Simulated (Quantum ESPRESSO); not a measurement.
# GaAs (F-43m): phonons against volume, part 3 of 6

Aim: how the vibrations of GaAs shift with volume, and the expansion that follows.

What experiment has found for this phase:
- volume expansion coefficient 16.2 1e-6/K, heat capacity C_P per formula unit 46.8 J/mol/K and bulk modulus 74.8 GPa near room temperature (given in “High-Throughput Prediction of Finite-Temperature Properties using the Quasi-Harmonic Approximation”, 2016, arXiv:1603.06924)

Quantum ESPRESSO 7.5; DFT LDA, scalar-relativistic, plane waves, GBRV ultrasoft pseudopotentials.

So far. Step 2 (A first coarse run): The start is under -2.5 GPa at this level and looks like an insulator or semiconductor on this mesh. Step 3 (Relaxation): After the last step pw.x solved the final cell once more on a basis chosen for it, which moves the energy without moving the atoms.

## (4) Self-consistent run

A tight ground state at this cell gives the energy of this member; its pressure is the stress at this cutoff, which can carry an offset from the finite basis.

Input file scf.in:

```
&CONTROL
  calculation = 'scf'
  prefix      = 'x'
  outdir      = './tmp'
  pseudo_dir  = './pseudo'
  tprnfor     = .true.
  tstress     = .true.
/
&SYSTEM
  ibrav       = 0
  nat         = 2
  ntyp        = 2
  ecutwfc     = 45.0
  ecutrho     = 270.0
  occupations = 'smearing'
  smearing    = 'gaussian'
  degauss     = 0.002
/
&ELECTRONS
  conv_thr         = 1.0d-12
  mixing_beta      = 0.7
  electron_maxstep = 100
/
ATOMIC_SPECIES
 Ga     69.7230  Ga.upf
 As     74.9216  As.upf
CELL_PARAMETERS angstrom
     0.000000000    2.801389468    2.801389468
     2.801389468    0.000000000    2.801389468
     2.801389468    2.801389468    0.000000000
ATOMIC_POSITIONS crystal
 Ga     0.000000000   0.000000000   0.000000000
 As     0.250000000   0.250000000   0.250000000
K_POINTS automatic
 6 6 6 0 0 0
```

Launch:

```console
> OMP_NUM_THREADS=1 mpirun -n 4 pw.x -nk 4 -in scf.in > scf.out
```

The log of the run:

```text
[banner, memory and clock lines left out]
Program PWSCF v.7.5

     Message from routine setup:
     using ibrav=0 with symmetry is DISCOURAGED, use correct ibrav instead

     G-vector sticks info

     bravais-lattice index     =            0
     lattice parameter (alat)  =       7.4866  a.u.
     unit-cell volume          =     296.7202 (a.u.)^3
     number of atoms/cell      =            2
     number of atomic types    =            2
     number of electrons       =        24.00
     number of Kohn-Sham states=           16
     kinetic-energy cutoff     =      45.0000  Ry
     charge density cutoff     =     270.0000  Ry
     scf convergence threshold =      1.0E-12
     mixing beta               =       0.7000
     number of iterations used =            8  plain     mixing
     Exchange-correlation= SLA  PZ   NOGX NOGC
                           (   1   1   0   0   0   0   0)

     celldm(1)=   7.486647  celldm(2)=   0.000000  celldm(3)=   0.000000
     celldm(4)=   0.000000  celldm(5)=   0.000000  celldm(6)=   0.000000

     crystal axes: (cart. coord. in units of alat)
               a(1) = (   0.000000   0.707107   0.707107 )
               a(2) = (   0.707107   0.000000   0.707107 )
               a(3) = (   0.707107   0.707107   0.000000 )

     reciprocal axes: (cart. coord. in units 2 pi/alat)
               b(1) = ( -0.707107  0.707107  0.707107 )
               b(2) = (  0.707107 -0.707107  0.707107 )
               b(3) = (  0.707107  0.707107 -0.707107 )

     PseudoPot. # 1 for Ga read from file:
     ./pseudo/Ga.upf
     Pseudo is Ultrasoft + core correction, Zval = 19.0
     Using radial grid of  871 points,  6 beta functions with:
                l(1) =   0
                l(2) =   0
                l(3) =   1
                l(4) =   1
                l(5) =   2
                l(6) =   2
     Q(r) pseudized with  8 coefficients,  rinner =    1.250   1.250   1.250
                                                       1.250   1.250

     PseudoPot. # 2 for As read from file:
     ./pseudo/As.upf
     Pseudo is Ultrasoft + core correction, Zval =  5.0
     Using radial grid of  875 points,  6 beta functions with:
                l(1) =   0
                l(2) =   0
                l(3) =   1
                l(4) =   1
                l(5) =   2
                l(6) =   2
     Q(r) pseudized with  8 coefficients,  rinner =    1.300   1.300   1.300
                                                       1.300   1.300

     atomic species   valence    mass     pseudopotential
     Ga               19.00    69.72300     Ga( 1.00)
     As                5.00    74.92160     As( 1.00)

     24 Sym. Ops. (no inversion) found

   Cartesian axes

     site n.     atom                  positions (alat units)
         1        Ga     tau(   1) = (   0.0000000   0.0000000   0.0000000  )
         2        As     tau(   2) = (   0.3535534   0.3535534   0.3535534  )

     number of k points=    16  Gaussian smearing, width (Ry)=  0.0020
                       cart. coord. in units 2pi/alat
        k(    1) = (   0.0000000   0.0000000   0.0000000), wk =   0.0092593
        k(    2) = (   0.1178511   0.1178511  -0.1178511), wk =   0.0740741
        k(    3) = (   0.2357023   0.2357023  -0.2357023), wk =   0.0740741
        k(    4) = (  -0.3535534  -0.3535534   0.3535534), wk =   0.0370370
        k(    5) = (   0.2357023   0.0000000  -0.0000000), wk =   0.0555556
        k(    6) = (   0.3535534   0.1178511  -0.1178511), wk =   0.2222222
        k(    7) = (  -0.2357023  -0.4714045   0.4714045), wk =   0.2222222
        k(    8) = (  -0.1178511  -0.3535534   0.3535534), wk =   0.2222222
        k(    9) = (   0.0000000  -0.2357023   0.2357023), wk =   0.1111111
        k(   10) = (   0.4714045   0.0000000  -0.0000000), wk =   0.0555556
        k(   11) = (  -0.1178511  -0.5892557   0.5892557), wk =   0.2222222
        k(   12) = (  -0.0000000  -0.4714045   0.4714045), wk =   0.1111111
        k(   13) = (  -0.7071068   0.0000000   0.0000000), wk =   0.0277778
        k(   14) = (  -0.2357023  -0.4714045   0.7071068), wk =   0.2222222
        k(   15) = (  -0.1178511  -0.3535534   0.5892557), wk =   0.2222222
        k(   16) = (  -0.7071068   0.2357023   0.0000000), wk =   0.1111111

     Dense  grid:    22219 G-vectors     FFT dimensions: (  40,  40,  40)

     Smooth grid:    12039 G-vectors     FFT dimensions: (  32,  32,  32)

     Initial potential from superposition of free atoms

     starting charge      22.9998, renormalised to      24.0000
     Starting wfcs are   16 randomized atomic wfcs

     per-process dynamical memory:    36.1 Mb

     Self-consistent Calculation

     iteration #  1     ecut=    45.00 Ry     beta= 0.70
     Davidson diagonalization with overlap
     ethr =  1.00E-02,  avg # of iterations =  3.9

     total energy              =    -450.35787792 Ry
     estimated scf accuracy    <       6.78193760 Ry

     iteration #  2     ecut=    45.00 Ry     beta= 0.70
     Davidson diagonalization with overlap
     ethr =  1.00E-02,  avg # of iterations =  3.0

     total energy              =    -454.05517129 Ry
     estimated scf accuracy    <       6.83311309 Ry

     iteration #  3     ecut=    45.00 Ry     beta= 0.70
     Davidson diagonalization with overlap
     ethr =  1.00E-02,  avg # of iterations =  2.0

     total energy              =    -454.85533336 Ry
     estimated scf accuracy    <       0.42568700 Ry

     iteration #  4     ecut=    45.00 Ry     beta= 0.70
     Davidson diagonalization with overlap
     ethr =  1.77E-03,  avg # of iterations =  1.0

     total energy              =    -454.80054814 Ry
     estimated scf accuracy    <       0.13820036 Ry

     iteration #  5     ecut=    45.00 Ry     beta= 0.70
     Davidson diagonalization with overlap
     ethr =  5.76E-04,  avg # of iterations =  2.0

     total energy              =    -454.82311182 Ry
     estimated scf accuracy    <       0.00288619 Ry

     iteration #  6     ecut=    45.00 Ry     beta= 0.70
     Davidson diagonalization with overlap
     ethr =  1.20E-05,  avg # of iterations =  4.3

     total energy              =    -454.82425182 Ry
     estimated scf accuracy    <       0.00004815 Ry

     iteration #  7     ecut=    45.00 Ry     beta= 0.70
     Davidson diagonalization with overlap
     ethr =  2.01E-07,  avg # of iterations =  4.8

     total energy              =    -454.82429747 Ry
     estimated scf accuracy    <       0.00000330 Ry

     iteration #  8     ecut=    45.00 Ry     beta= 0.70
     Davidson diagonalization with overlap
     ethr =  1.37E-08,  avg # of iterations =  4.6

     total energy              =    -454.82429765 Ry
     estimated scf accuracy    <       0.00000285 Ry

     iteration #  9     ecut=    45.00 Ry     beta= 0.70
     Davidson diagonalization with overlap
     ethr =  1.19E-08,  avg # of iterations =  2.0

     total energy              =    -454.82429877 Ry
     estimated scf accuracy    <       0.00000087 Ry

     iteration # 10     ecut=    45.00 Ry     beta= 0.70
     Davidson diagonalization with overlap
     ethr =  3.61E-09,  avg # of iterations =  2.0

     total energy              =    -454.82429888 Ry
     estimated scf accuracy    <       0.00000004 Ry

     iteration # 11     ecut=    45.00 Ry     beta= 0.70
     Davidson diagonalization with overlap
     ethr =  1.48E-10,  avg # of iterations =  3.9

     total energy              =    -454.82429889 Ry
     estimated scf accuracy    <          4.6E-10 Ry

     iteration # 12     ecut=    45.00 Ry     beta= 0.70
     Davidson diagonalization with overlap
     ethr =  1.92E-12,  avg # of iterations =  5.2

     total energy              =    -454.82429889 Ry
     estimated scf accuracy    <          2.6E-10 Ry

     iteration # 13     ecut=    45.00 Ry     beta= 0.70
     Davidson diagonalization with overlap
     ethr =  1.07E-12,  avg # of iterations =  1.1

     total energy              =    -454.82429889 Ry
     estimated scf accuracy    <          1.1E-10 Ry

     iteration # 14     ecut=    45.00 Ry     beta= 0.70
     Davidson diagonalization with overlap
     ethr =  4.72E-13,  avg # of iterations =  2.0

     total energy              =    -454.82429889 Ry
     estimated scf accuracy    <          4.1E-11 Ry

     iteration # 15     ecut=    45.00 Ry     beta= 0.70
     Davidson diagonalization with overlap
     ethr =  1.71E-13,  avg # of iterations =  1.1

     total energy              =    -454.82429889 Ry
     estimated scf accuracy    <          1.9E-11 Ry

     iteration # 16     ecut=    45.00 Ry     beta= 0.70
     Davidson diagonalization with overlap
     ethr =  1.00E-13,  avg # of iterations =  2.0

     total energy              =    -454.82429889 Ry
     estimated scf accuracy    <          1.2E-12 Ry

     iteration # 17     ecut=    45.00 Ry     beta= 0.70
     Davidson diagonalization with overlap
     ethr =  1.00E-13,  avg # of iterations =  1.0

     End of self-consistent calculation

          k = 0.0000 0.0000 0.0000 (  1459 PWs)   bands (ev):

   -86.6724 -86.6724 -86.6724  -7.5690  -7.5690  -7.5690  -7.4823  -7.4823
    -5.6570   7.3326   7.3326   7.3326   7.8222  11.0149  11.0149  11.0149

          k = 0.1179 0.1179-0.1179 (  1495 PWs)   bands (ev):

   -86.6732 -86.6726 -86.6726  -7.5949  -7.5624  -7.5624  -7.4825  -7.4825
    -5.3226   4.5372   6.9324   6.9324   8.9246  11.5833  11.5833  11.9912

          k = 0.2357 0.2357-0.2357 (  1501 PWs)   bands (ev):

   -86.6731 -86.6728 -86.6728  -7.6391  -7.5516  -7.5516  -7.4804  -7.4804
    -4.4575   1.7880   6.3657   6.3657   8.4693  11.9978  11.9978  14.5583

          k =-0.3536-0.3536 0.3536 (  1502 PWs)   bands (ev):

   -86.6733 -86.6727 -86.6727  -7.6585  -7.5477  -7.5477  -7.4779  -7.4779
    -3.8036   0.4749   6.1440   6.1440   8.2453  11.9243  11.9243  14.9479

          k = 0.2357 0.0000-0.0000 (  1507 PWs)   bands (ev):

   -86.6732 -86.6728 -86.6728  -7.6082  -7.5559  -7.5559  -7.4883  -7.4787
    -5.2117   4.5562   6.2684   6.2684   9.7825  10.4153  12.6218  12.6218

          k = 0.3536 0.1179-0.1179 (  1516 PWs)   bands (ev):

   -86.6733 -86.6730 -86.6729  -7.6421  -7.5464  -7.5437  -7.4915  -7.4759
    -4.5118   2.4636   5.3810   5.6923   9.7608  11.0861  12.9220  13.4284

          k =-0.2357-0.4714 0.4714 (  1517 PWs)   bands (ev):

   -86.6733 -86.6731 -86.6730  -7.6628  -7.5432  -7.5386  -7.4865  -7.4763
    -3.6690   0.7429   4.5772   5.6227   9.5916  11.7472  13.1048  14.3624

          k =-0.1179-0.3536 0.3536 (  1509 PWs)   bands (ev):

   -86.6732 -86.6730 -86.6728  -7.6556  -7.5447  -7.5429  -7.4826  -7.4809
    -3.9092   1.1800   4.3685   6.0796   9.7547  11.9969  12.6375  14.4700

          k = 0.0000-0.2357 0.2357 (  1502 PWs)   bands (ev):

[...]
k = 0.4714 0.0000-0.0000 (  1527 PWs)   bands (ev):

[...]
k =-0.1179-0.5893 0.5893 (  1511 PWs)   bands (ev):

[...]
k =-0.0000-0.4714 0.4714 (  1516 PWs)   bands (ev):

[...]
k =-0.7071 0.0000 0.0000 (  1524 PWs)   bands (ev):

   -86.6734 -86.6731 -86.6731  -7.6920  -7.5146  -7.5146  -7.5114  -7.4678
    -3.0270   0.3086   4.5450   4.5450   8.6148   8.8558  17.6212  17.6212

          k =-0.2357-0.4714 0.7071 (  1508 PWs)   bands (ev):

   -86.6731 -86.6730 -86.6728  -7.6642  -7.5391  -7.5314  -7.4941  -7.4755
    -3.7639   1.3715   3.9730   5.1855  10.7223  11.1512  12.3442  15.2288

          k =-0.1179-0.3536 0.5893 (  1518 PWs)   bands (ev):

   -86.6733 -86.6731 -86.6730  -7.6722  -7.5385  -7.5260  -7.4913  -7.4782
    -3.2259   0.6448   3.5089   4.7589  10.9205  11.5984  13.5518  14.7339

          k =-0.7071 0.2357 0.0000 (  1522 PWs)   bands (ev):

   -86.6734 -86.6732 -86.6729  -7.6817  -7.5295  -7.5194  -7.4990  -7.4742
    -2.9784   0.4499   3.8387   3.9771  10.5007  10.7342  14.4642  14.7544

     the Fermi energy is     7.6552 ev

!    total energy              =    -454.82429889 Ry
     estimated scf accuracy    <          1.2E-13 Ry
     smearing contrib. (-TS)   =      -0.00000000 Ry
     internal energy E=F+TS    =    -454.82429889 Ry

     The total energy is F=E-TS. E is the sum of the following terms:
     one-electron contribution =    -404.46772314 Ry
     hartree contribution      =     210.09900092 Ry
     xc contribution           =     -78.91271307 Ry
     ewald contribution        =    -181.54286360 Ry

     convergence has been achieved in  17 iterations

     Forces acting on atoms (cartesian axes, Ry/au):

     atom    1 type  1   force =    -0.00000000    0.00000000    0.00000000
     atom    2 type  2   force =    -0.00000000    0.00000000    0.00000000

     Total force =     0.000000     Total SCF correction =     0.000000

     Computing stress (Cartesian axis) and pressure

          total   stress  (Ry/bohr**3)                   (kbar)     P=       -0.39
  -0.00000266   0.00000000   0.00000000           -0.39        0.00        0.00
   0.00000000  -0.00000266  -0.00000000            0.00       -0.39       -0.00
  -0.00000000  -0.00000000  -0.00000266           -0.00       -0.00       -0.39

     XML data file, charge density, pseudopotentials, collected wavefunctions
```

The job ended after 4.5 s (4 MPI ranks of Intel Xeon Platinum 8488C (Sapphire Rapids), shared host; 17 s of CPU time).

Numbers from this step:

- pressure: -0.039 GPa

On a basis chosen for the relaxed cell the pressure is -0.039 GPa, small enough for phonons.

(Continued in part 4 of 6.)

[Logs are printed without paths, hosts, clocks, repeated set-up lines and the standing remarks that a program may print on its own settings, such as how far it seeks lower states.]

[Hosts, paths, dates, database ids (printed as entryN), source tags and the programs' standing remarks are cut or masked in the printed files.]

[A step with changed settings may run another functional than the one named; its input shows which.]

[Of the runs on displaced cells, only some may be shown.]
